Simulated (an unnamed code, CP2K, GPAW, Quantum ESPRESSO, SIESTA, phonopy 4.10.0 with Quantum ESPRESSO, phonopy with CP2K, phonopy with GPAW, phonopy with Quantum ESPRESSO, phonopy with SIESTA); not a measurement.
# TePb (Fm-3m): zone-centre modes from displaced atoms

Is this structure of TePb (Fm-3m) stable at the zone centre, and do the programs agree?

Main program and level: Quantum ESPRESSO 7.5; DFT PBE, plane waves, GBRV ultrasoft pseudopotentials (first level).

### 1. Starting point

It takes space group Fm-3m (No. 225, cubic). Conventional cell: a = 6.462 Å, b = 6.462 Å, c = 6.462 Å, α = 90.00°, β = 90.00°, γ = 90.00°. Nearest to Te lie 6 Pb at 3.23 Å. Pb has 6 Te at 3.23 Å nearest. Farther neighbours and most contacts between anions are not listed.

Structure file:

```cif
data_structure
_symmetry_space_group_name_H-M 'Fm-3m'
_symmetry_Int_Tables_number 225
_cell_length_a 6.4620
_cell_length_b 6.4620
_cell_length_c 6.4620
_cell_angle_alpha 90.000
_cell_angle_beta 90.000
_cell_angle_gamma 90.000
_cell_volume 269.84
loop_
_atom_site_label
_atom_site_type_symbol
_atom_site_symmetry_multiplicity
_atom_site_Wyckoff_symbol
_atom_site_fract_x
_atom_site_fract_y
_atom_site_fract_z
_atom_site_occupancy
Te1 Te 4 b 0.50000 0.00000 0.00000 1
Pb1 Pb 4 a 0.00000 0.00000 0.00000 1
```

### 2. A first look

A cheap run with smearing and empty bands tells whether the crystal has a gap, which sets the smearing width and the k meshes later on.

This step: DFT PBE, scalar-relativistic, plane waves, PAW; PAW set soft_1 (unnamed code).

input.yaml

```yaml
crystal:
  lattice:
    - [0.0, 3.231, 3.231]
    - [3.231, 0.0, 3.231]
    - [3.231, 3.231, 0.0]
  atoms:
    - { symbol: Te, position: [0.5, 0.5, 0.5] }
    - { symbol: Pb, position: [0.0, 0.0, 0.0] }
kpoints:
  mp_grid: { grid: [6, 6, 6] }
hamiltonian:
  xc: pbe
  pseudopotentials: { kind: paw, paw: { folder: soft_1 } }
scf:
  occupations: { method: gaussian, width: 0.1 }
output:
  forces: true
  stress: true
  eigenvalues: true
```

Run with:

```
dft run input.yaml --threads 4 --pin off --max-ram 9216MiB --backend cpu --events-out ev --progress --plain --runs-dir out
```

Numbers of over 12 decimals in the logs are rounded to 6 here.

Output:

```text
Engine: dft, aarch64-unknown-linux-gnu
Pseudopotentials: kind: paw
Pseudopotential: Te, paw, valence charge 16, recommended cutoff 420 eV (normal), soft_1/Te.paw
Pseudopotential: Pb, paw, valence charge 14, recommended cutoff 420 eV (normal), soft_1/Pb.paw
Functional definition: PBE
  parameter kappa = 0.804
  parameter beta = 0.066725
  exchange = pbe_x(kappa = kappa, mu = beta*pi^2/3)
  correlation = pbe_c(beta = beta)
Crystal: 2 atoms, lattice volume = 67.459 Å³
Basis set: ecut = 420 eV, 1363 PW (Γ), exchange–correlation on 64×64×64 points (8 copies of the dense FFT grid, shifted against one another)
Bands: 19, of which v1, the nominal top of the filled ones, is band 15 counted from 1 (14 counted from 0)
Symmetry: 48 space group operations
Space group: Fm-3m (ITA 225), of the structure as read, at distance tolerance 4.1e-5 Å
k-points: 16 of 216
[...]
E_aug_tail   = 0.000083  (compensation charges beyond the density's cutoff)
  E_ewald      = -2852.919164
  E_smearing   = -0.000000  (= −TS)
  E_closure    = 0.000000  (closes the sum)
  Σ components = -18889.679564   (vs F -18889.679564, Δ=0.00e0)
--- Forces (eV/Å), atoms counted from 1 ---
  atom   1  Te     0.00000000    -0.00000000     0.00000000
  atom   2  Pb    -0.00000000    -0.00000000    -0.00000000
  max |Σ_I F_I| component: 2.54e-29 eV/Å
--- Stress (GPa, compression-positive) ---
        2.150324      -0.000000       0.000000
       -0.000000       2.150324      -0.000000
       -0.000000       0.000000       2.150324
  P = ⅓ Tr σ = 2.1503 GPa (21.503 kbar)
--- Band table (eV; the first three rows and the last of 16) ---
  k-point 0: bands = [... 11 lower, 3.1840, 7.4346, 7.4346, 7.4346, 12.8638, 12.8638, 12.8638, 14.6018]
  k-point 1: bands = [... 11 lower, 2.4553, 7.5061, 7.5061, 7.8252, 11.6841, 11.9276, 11.9276, 14.4534]
  k-point 2: bands = [... 11 lower, 1.0590, 7.7193, 7.7193, 8.4027, 10.2455, 10.6377, 10.6377, 15.3999]
  k-point 15: bands = [... 11 lower, 0.9595, 4.6194, 5.4387, 7.5257, 11.5840, 13.1135, 14.7766, 14.8279]
[key lines of the parts left out:]
SCF converged after 7 iterations
Free energy (F): -18889.679564 eV
Fermi energy:    9.150614 eV
```

It took 0.54 s on 4 threads of Arm Neoverse V1, shared host; peak memory 0.32 GiB.

Numbers from this step:

- pressure: 2.150 GPa
- volume per atom: 33.73 Å³
- gap on the k-mesh: 0.7366 eV

A gap of 0.74 eV opens on this mesh, so the crystal is taken as an insulator; the start stands at 2.2 GPa.

### 3. Relaxing the cell, Quantum ESPRESSO PBE

A level has its own equilibrium cell, which is sought here; levels that aren't relaxed below take the first one's cell. Plane waves with GBRV ultrasoft potentials: the basis doesn't move with the atoms and converges with the cutoff.

This step: DFT PBE, plane waves, GBRV ultrasoft pseudopotentials (Quantum ESPRESSO 7.5).

relax.py

```python
import os
import numpy as np
from ase.io import read, write
from ase.calculators.espresso import Espresso, EspressoProfile
from ase.constraints import FixSymmetry
from ase.optimize import BFGS
from ase.filters import FrechetCellFilter

def calculator(label):
    return Espresso(profile=EspressoProfile(command='mpirun -n 4 pw.x -nk 4', pseudo_dir=os.path.abspath('pseudo')), directory=label,
                    pseudopotentials={'Te': 'Te.upf', 'Pb': 'Pb.upf'}, kpts=(6, 6, 6),
                    input_data=dict(ecutwfc=54.0, ecutrho=324.0, occupations='smearing', smearing='gaussian', degauss=0.002, conv_thr=1e-10,
                                    mixing_beta=0.7, electron_maxstep=200, tprnfor=True, tstress=True, disk_io='none'))

atoms = read('POSCAR')
atoms.set_constraint(FixSymmetry(atoms, symprec=1e-3))
atoms.calc = calculator('relax')
opt = BFGS(FrechetCellFilter(atoms), trajectory='relax.traj')
if not opt.run(fmax=0.002, steps=80):
    raise RuntimeError('relaxation not converged')
print('cell', atoms.cell.cellpar().round(4), 'volume per atom', round(atoms.get_volume() / len(atoms), 4))
```

POSCAR

```
Te Pb
 1.0000000000000000
     0.0000000000000000    3.2309999999999999    3.2309999999999999
     3.2309999999999999    0.0000000000000000    3.2309999999999999
     3.2309999999999999    3.2309999999999999    0.0000000000000000
 Te  Pb 
   1   1
Direct
  0.5000000000000000  0.5000000000000000  0.5000000000000000
  0.0000000000000000  0.0000000000000000 -0.0000000000000000
```

Run with:

```
python relax.py
```

Output:

```text
[clock times left out]
Step          Energy          fmax
BFGS:    0    -2594.816182        0.421520
BFGS:    1    -2594.823058        0.335376
BFGS:    2    -2594.835415        0.018806
BFGS:    3    -2594.835459        0.000778
cell [ 4.6404  4.6404  4.6404 60.     60.     60.    ] volume per atom 35.3275
```

Hardware: 4 MPI ranks.

The steps of the relaxation:

| step | energy less that of the first step (eV) | volume (Å³) |
| --- | --- | --- |
| 1 | 0.0000 | 67.46 |
| 2 | -0.0069 | 68.07 |
| 3 | -0.0192 | 70.51 |
| 4 | -0.0193 | 70.66 |

| conventional cell, symmetrised | before | after | change |
| --- | --- | --- | --- |
| a (Å) | 6.462 | 6.562 | +1.6 % |
| b (Å) | 6.462 | 6.562 | +1.6 % |
| c (Å) | 6.462 | 6.562 | +1.6 % |
| volume (Å³/atom) | 33.73 | 35.33 | +4.7 % |

Final coordinates:

```
CELL_PARAMETERS angstrom
0.00000 3.28124 3.28124
3.28124 0.00000 3.28124
3.28124 3.28124 0.00000
ATOMIC_POSITIONS crystal
Te 0.50000 0.50000 0.50000
Pb 0.00000 0.00000 0.00000
```

Worked out from the results:

| Property | Result |
| --- | --- |
| volume per atom | 35.33 Å³ |

The cutoff is raised for this step, since the stress converges more slowly than the forces and a low one would shrink the cell.

### 4. Forces on displaced atoms, Quantum ESPRESSO PBE (own cell)

At the zone centre all cells move alike, so single atoms of the unit cell are moved, by 0.03 Å along the few directions that symmetry leaves unlike.

forces.py

```python
import os
import numpy as np
from ase.io import read, write
from ase.calculators.espresso import Espresso, EspressoProfile
from glob import glob

def calculator(label):
    return Espresso(profile=EspressoProfile(command='mpirun -n 4 pw.x -nk 4', pseudo_dir=os.path.abspath('pseudo')), directory=label,
                    pseudopotentials={'Te': 'Te.upf', 'Pb': 'Pb.upf'}, kpts=(6, 6, 6),
                    input_data=dict(ecutwfc=40.0, ecutrho=240.0, occupations='smearing', smearing='gaussian', degauss=0.002, conv_thr=1e-10,
                                    mixing_beta=0.7, electron_maxstep=200, tprnfor=True, tstress=False, disk_io='none'))

forces = []
for name in sorted(glob('POSCAR-*')):
    atoms = read(name, format='vasp')
    atoms.calc = calculator(name.replace('POSCAR', 'disp'))
    forces.append(atoms.get_forces())
    print(name, 'energy', round(atoms.get_potential_energy(), 6), 'eV  largest force', round(float(abs(forces[-1]).max()), 5), 'eV/A', flush=True)
np.save('forces.npy', np.array(forces))
```

POSCAR

```
Te Pb
 1.0000000000000000
     0.0000000000000000    3.2812377999999960    3.2812377999999986
     3.2812377999999986    0.0000000000000000    3.2812377999999982
     3.2812377999999986    3.2812377999999955    0.0000000000000000
 Te  Pb 
   1   1
Direct
  0.5000000000000001  0.4999999999999999  0.5000000000000000
  0.0000000000000000  0.0000000000000000  0.0000000000000000
```

displace.py

```python
import phonopy
from phonopy.interface.calculator import read_crystal_structure, write_supercells_with_displacements

cell, info = read_crystal_structure('POSCAR', interface_mode='vasp')
ph = phonopy.Phonopy(cell, supercell_matrix=[1, 1, 1], primitive_matrix='P')
ph.generate_displacements(distance=0.03)
write_supercells_with_displacements('vasp', ph.supercell, ph.supercells_with_displacements)
ph.save('phonopy_disp.yaml')
print(len(ph.supercells_with_displacements), 'displaced supercells of', len(ph.supercell), 'atoms')
```

Run with:

```
python displace.py
python forces.py
```

Output:

```text
POSCAR-001 energy -2594.830321 eV  largest force 0.00027 eV/A
POSCAR-002 energy -2594.830321 eV  largest force 0.00028 eV/A
```

The largest force component is 2.8e-4 eV/Å; forces this small want a tight SCF. The forces are taken at 40 Ry, well under the cutoff of the relaxation, so they carry a larger basis error.

### 5. From forces to phonons, Quantum ESPRESSO PBE (own cell)

Forces over shifts give the constants, symmetry fills in the rest, and the drift of the forces is removed so that the acoustic modes vanish at Γ.

phonons.py

```python
import numpy as np
import phonopy

ph = phonopy.load('phonopy_disp.yaml', produce_fc=False, is_nac=False)
f = np.load('forces.npy')
ph.forces = f - f.mean(axis=1, keepdims=True)
ph.produce_force_constants()
ph.symmetrize_force_constants()
ph.run_qpoints([[0, 0, 0]])
print('THz', np.round(ph.qpoints.frequencies[0], 3))
ph.set_irreps([0, 0, 0], degeneracy_tolerance=0.05)
ph.show_irreps()
```

Run with:

```
python phonons.py
```

Output:

```text
THz [-0.     0.     0.     0.202  0.202  0.202]

-------------------------------
  Irreducible representations
-------------------------------
q-point: [0. 0. 0.]
Point group: m-3m
Point group at q-point: m-3m

Original rotation matrices:

     1         2         3         4         5         6
 --------  --------  --------  --------  --------  --------
  1  0  0  -1  0  0   1  1  1  -1 -1 -1   0  1  0   0 -1  0
  0  1  0   0 -1  0   0  0 -1   0  0  1   1  0  0  -1  0  0
  0  0  1   0  0 -1  -1  0  0   1  0  0  -1 -1 -1   1  1  1

     7         8         9        10        11        12
 --------  --------  --------  --------  --------  --------
  0  0 -1   0  0  1  -1 -1 -1   1  1  1   0 -1  0   0  1  0
  1  1  1  -1 -1 -1   0  0  1   0  0 -1  -1  0  0   1  0  0
  0 -1  0   0  1  0   0  1  0   0 -1  0   0  0 -1   0  0  1

    13        14        15        16        17        18
 --------  --------  --------  --------  --------  --------
  0  0  1   0  0 -1  -1  0  0   1  0  0   0  0  1   0  0 -1
 -1 -1 -1   1  1  1   0 -1  0   0  1  0   1  0  0  -1  0  0
  1  0  0  -1  0  0   1  1  1  -1 -1 -1   0  1  0   0 -1  0

    19        20        21        22        23        24
 --------  --------  --------  --------  --------  --------
 -1  0  0   1  0  0  -1 -1 -1   1  1  1   0 -1  0   0  1  0
  1  1  1  -1 -1 -1   0  1  0   0 -1  0   0  0 -1   0  0  1
  0  0 -1   0  0  1   1  0  0  -1  0  0   1  1  1  -1 -1 -1

    25        26        27        28        29        30
 --------  --------  --------  --------  --------  --------
  0  1  0   0 -1  0   0  0 -1   0  0  1   1  0  0  -1  0  0
 -1 -1 -1   1  1  1   0 -1  0   0  1  0   0  0  1   0  0 -1
  0  0  1   0  0 -1  -1  0  0   1  0  0  -1 -1 -1   1  1  1

    31        32        33        34        35        36
 --------  --------  --------  --------  --------  --------
  1  1  1  -1 -1 -1   0  1  0   0 -1  0   0  0 -1   0  0  1
[...]
37        38        39        40        41        42
 --------  --------  --------  --------  --------  --------
[...]
43        44        45        46        47        48
 --------  --------  --------  --------  --------  --------
[...]
Transformation matrix:

 0.000  0.500  0.500
 0.500  0.000  0.500
 0.500  0.500  0.000

Rotation matrices after transformation matrix:

     E         i        C4        S4       C4^2       sgh
 --------  --------  --------  --------  --------  --------
[...]
C4        S4       C4^2       sgh       C2        sgd
 --------  --------  --------  --------  --------  --------
[...]
C4^2       sgh       C2        sgd       C3        S6
 --------  --------  --------  --------  --------  --------
[...]
C2        sgd       C3        S6        C4        S4
 --------  --------  --------  --------  --------  --------
[...]
C3        S6        C2        sgd       C3        S6
 --------  --------  --------  --------  --------  --------
[...]
C4        S4        C3        S6        C4        S4
 --------  --------  --------  --------  --------  --------
[...]
0  1  0   0 -1  0   0  0  1   0  0 -1   0  0  1   0  0 -1
  1  0  0  -1  0  0   1  0  0  -1  0  0   0 -1  0   0  1  0

    C3        S6        C2        sgd       C3        S6
 --------  --------  --------  --------  --------  --------
  0 -1  0   0  1  0  -1  0  0   1  0  0   0 -1  0   0  1  0
  0  0  1   0  0 -1   0  0  1   0  0 -1   0  0 -1   0  0  1
 -1  0  0   1  0  0   0  1  0   0 -1  0   1  0  0  -1  0  0

    C2        sgd       C3        S6        C4        S4
 --------  --------  --------  --------  --------  --------
 -1  0  0   1  0  0   0  1  0   0 -1  0   1  0  0  -1  0  0
  0  0 -1   0  0  1   0  0 -1   0  0  1   0  0 -1   0  0  1
  0 -1  0   0  1  0  -1  0  0   1  0  0   0  1  0   0 -1  0

Character table:

  1 (   0.000): T1u
    ( 3,   0.0) ( 3, 180.0) ( 1,   0.0) ( 1, 180.0) ( 1, 180.0) ( 1,   0.0)
    ( 1,   0.0) ( 1, 180.0) ( 1, 180.0) ( 1,   0.0) ( 1, 180.0) ( 1,   0.0)
    ( 1, 180.0) ( 1,   0.0) ( 1, 180.0) ( 1,   0.0) ( 0,   0.0) ( 0,   0.0)
    ( 1, 180.0) ( 1,   0.0) ( 0,   0.0) ( 0,   0.0) ( 1,   0.0) ( 1, 180.0)
    ( 0,   0.0) ( 0,   0.0) ( 1, 180.0) ( 1,   0.0) ( 0,   0.0) ( 0,   0.0)
    ( 1,   0.0) ( 1, 180.0) ( 0,   0.0) ( 0,   0.0) ( 1,   0.0) ( 1, 180.0)
    ( 0,   0.0) ( 0,   0.0) ( 1, 180.0) ( 1,   0.0) ( 0,   0.0) ( 0,   0.0)
    ( 1, 180.0) ( 1,   0.0) ( 0,   0.0) ( 0,   0.0) ( 1,   0.0) ( 1, 180.0)

  4 (   0.202): T1u
    ( 3,   0.0) ( 3, 180.0) ( 1,   0.0) ( 1, 180.0) ( 1, 180.0) ( 1,   0.0)
    ( 1,   0.0) ( 1, 180.0) ( 1, 180.0) ( 1,   0.0) ( 1, 180.0) ( 1,   0.0)
    ( 1, 180.0) ( 1,   0.0) ( 1, 180.0) ( 1,   0.0) ( 0,   0.0) ( 0,   0.0)
    ( 1, 180.0) ( 1,   0.0) ( 0,   0.0) ( 0,   0.0) ( 1,   0.0) ( 1, 180.0)
    ( 0,   0.0) ( 0,   0.0) ( 1, 180.0) ( 1,   0.0) ( 0,   0.0) ( 0,   0.0)
    ( 1,   0.0) ( 1, 180.0) ( 0,   0.0) ( 0,   0.0) ( 1,   0.0) ( 1, 180.0)
    ( 0,   0.0) ( 0,   0.0) ( 1, 180.0) ( 1,   0.0) ( 0,   0.0) ( 0,   0.0)
    ( 1, 180.0) ( 1,   0.0) ( 0,   0.0) ( 0,   0.0) ( 1,   0.0) ( 1, 180.0)
```

Worked out from the results:

- highest optical zone-centre mode (no LO-TO term): 6.73 cm⁻¹
- lowest optical zone-centre mode: 6.73 cm⁻¹

No LO-TO term; unit eigenvectors of the mass-weighted matrix. The modes at Γ (shares of kinetic energy by element, %):

| mode | frequency (cm⁻¹) | symmetry | Te % | Pb % |
| --- | --- | --- | --- | --- |
| 1 | 0.0 | T1u | 38 | 62 |
| 2 | 0.0 | T1u | 38 | 62 |
| 3 | 0.0 | T1u | 38 | 62 |
| 4 | 6.7 | T1u | 62 | 38 |
| 5 | 6.7 | T1u | 62 | 38 |
| 6 | 6.7 | T1u | 62 | 38 |

The lowest optical mode at Γ lies at 7 cm⁻¹.

### 6. Forces on displaced atoms, CP2K PBE DZVP-MOLOPT-SR-GTH

Gaussian orbitals (DZVP-MOLOPT-SR-GTH) carry the states and a plane-wave grid the density; both limit the forces.

This step: DFT PBE, Gaussian and plane waves, DZVP-MOLOPT-SR-GTH basis, GTH pseudopotentials (CP2K 2026.2).

forces.py

```python
import os
import numpy as np
from ase.io import read, write
from ase.units import Rydberg
from ase.calculators.cp2k import CP2K
from glob import glob

INP = '''&FORCE_EVAL
 &DFT
  &XC
   &XC_FUNCTIONAL PBE
   &END
  &END
  &MGRID
   REL_CUTOFF 60
  &END
  &QS
   EPS_DEFAULT 1E-12
  &END
  &KPOINTS
   SCHEME MONKHORST-PACK 6 6 6
   GAMMA_CENTERED T
  &END
  &SCF
   EPS_SCF 2E-8
   SCF_GUESS ATOMIC
   ADDED_MOS 8
   &DIAGONALIZATION
   &END
   &MIXING
    METHOD BROYDEN_MIXING
    ALPHA 0.2
    NBUFFER 10
   &END
   &SMEAR
    METHOD FERMI_DIRAC
    ELECTRONIC_TEMPERATURE 300
   &END
  &END
 &END
&END'''

def calculator(label):
    return CP2K(command='mpirun -n 4 cp2k.psmp -s', label=label, xc=None, basis_set='DZVP-MOLOPT-SR-GTH', basis_set_file='BASIS_MOLOPT',
                potential_file='GTH_POTENTIALS', pseudo_potential='GTH-PBE', cutoff=800 * Rydberg, max_scf=200,
                stress_tensor=False, print_level='MEDIUM', inp=INP)

forces = []
for name in sorted(glob('POSCAR-*')):
    atoms = read(name, format='vasp')
    atoms.calc = calculator(name.replace('POSCAR', 'disp'))
    forces.append(atoms.get_forces())
    print(name, 'energy', round(atoms.get_potential_energy(), 6), 'eV  largest force', round(float(abs(forces[-1]).max()), 5), 'eV/A', flush=True)
    atoms.calc.close()
np.save('forces.npy', np.array(forces))
```

POSCAR is that of step 4.

displace.py is that of step 4.

Run with:

```
python displace.py
python forces.py
```

Output:

```text
POSCAR-001 energy -320.16409 eV  largest force 0.0039 eV/A
POSCAR-002 energy -320.16409 eV  largest force 0.0039 eV/A
```

Worked out from the results:

```yaml
net_force_left_over_by_displaced_cell: 6.00e-5, 0 eV/Å
```

The largest force component is 0.0039 eV/Å; forces this small want a tight SCF.

(Continued in part 2 of 2.)

[Host names and launcher messages were left out of these logs when they were recorded.]

[Logs are printed without paths, hosts, clocks, repeated set-up lines and the standing remarks that a program may print on its own settings, such as how far it seeks lower states.]

[Hosts, paths, dates, database ids (printed as entryN), source tags and the programs' standing remarks are cut or masked in the printed files.]
